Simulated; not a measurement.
# Calculated records

**Vibrations at H_S in MgS (Fm-3m)**

The cell holds 54 atoms: 27 Mg, 26 S and 1 H. Its edges and angles: a = 10.992 Å, b = 10.992 Å, c = 10.992 Å, α = 60.0°, β = 60.0°, γ = 60.0°. It derives from MgS (space group Fm-3m). Nearest the centre at fractional (0.500, 0.500, 0.500): H28 at 0.04 Å, Mg35 at 2.65 Å, Mg47 at 2.65 Å, Mg51 at 2.66 Å, Mg29 at 2.66 Å, Mg33 at 2.66 Å, Mg45 at 2.66 Å, S26 at 3.61 Å. The cell carries charge +1.

* method: plane-wave PAW DFT, PBEsol; finite-displacement force constants among the atoms nearest to a defect, the others at rest
* program: unnamed code
* settings: cutoff 420 eV, 1×1×1 k-mesh, smearing width 0.01 eV, host energy dense -1399.96 eV/atom, host miss at planned k 0.124089 eV/atom, planned k 1x1x1 Gamma-centred, sites displaced 7, cell from the host's, relaxed in a run of its own
* cost: 1 run, 2.9 min in all on 4 threads of Arm Neoverse V2, shared host (the runs of this entry)
* notes: The cell carries charge +1 in a uniform background. One k-point samples the zone, so gaps and level spacings can miss the band edges. Limits: harmonic modes at zero temperature, the far atoms held, one cell of 54 atoms sampled at the zone centre, and PBEsol’s own bond lengths, which move frequencies by a few per cent.
* atoms displaced: 7
* highest modes: 497, 496 (2 modes), 279 (2 modes), 279 cm⁻¹
* highest mode lies on: H28, share 0.92

The highest mode among the displaced atoms lies at 497 cm⁻¹, with a share of 0.92 on H28. More than 3 % above the host's highest zone-centre mode (397 cm⁻¹, from a linear-response run of the host's unit cell, which may be at another functional or a lower cutoff, so it is good to some per cent) lie 497 cm⁻¹ (H28), 496 cm⁻¹ (2 modes, H28). A mode above the host's spectrum can't spread into the crystal, and holding atoms can only lower the highest mode, so that one is local unless the host has higher modes off the zone centre.

[Hosts, paths, dates, database ids (printed as entryN), source tags and the programs' standing remarks are cut or masked in the printed files.]
